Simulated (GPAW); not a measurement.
An input for GPAW 26.7.0 (PbSe (Clausthalite)):

```python
import json
import numpy as np
from gpaw.mpi import world
from gpaw.response.g0w0 import G0W0

gw = G0W0('full.gpw',
    filename='gw',
    kpts=[0, 7],
    bands=(8, 12),
    ecut=150,
    nbands=239,
    integrate_gamma='WS',
    ppa=True)
gw.calculate()
res = {mode: {k: v for k, v in r.items() if k != 'sigma_eskwn'}
       for mode, r in gw.all_results.items()}

if world.rank == 0:
    with open('result.json', 'w') as f:
        json.dump(res, f, default=lambda x: x.tolist())
```

```sh
mpirun -n 4 gpaw python run.py
```

The stored states that it reads are on a 4×4×4 mesh. The structure is cubic, space group Fm-3m (No. 225). Conventional cell: a = 6.121 Å, b = 6.121 Å, c = 6.121 Å, α = 90.00°, β = 90.00°, γ = 90.00°. Nearest to Pb lie 6 Se at 3.06 Å. Nearest to Se lie 6 Pb at 3.06 Å. Farther neighbours and most contacts between anions are not listed.

Question: Estimate wall time and host memory on 4 MPI ranks of AMD EPYC 9R14 (Zen 4), shared host.

It took 74 s; on shared hardware allow 37 s to 2.5 min. Peak host memory was 1.4 GiB.

The screening grows as filled bands × empty bands × pairs of k points, times the square of the screening basis for the matrix.

[Paths, hosts, dates, memory and timing lines, banners, echoed tables and standing remarks are left out of the program output.]

[Logs are printed without paths, hosts, clocks, repeated set-up lines and the standing remarks that a program may print on its own settings, such as how far it seeks lower states.]

[Runs of the session that timed out or met a known fault of the program may be left out.]

[Hosts, paths, dates, database ids (printed as entryN), source tags and the programs' standing remarks are cut or masked in the printed files.]
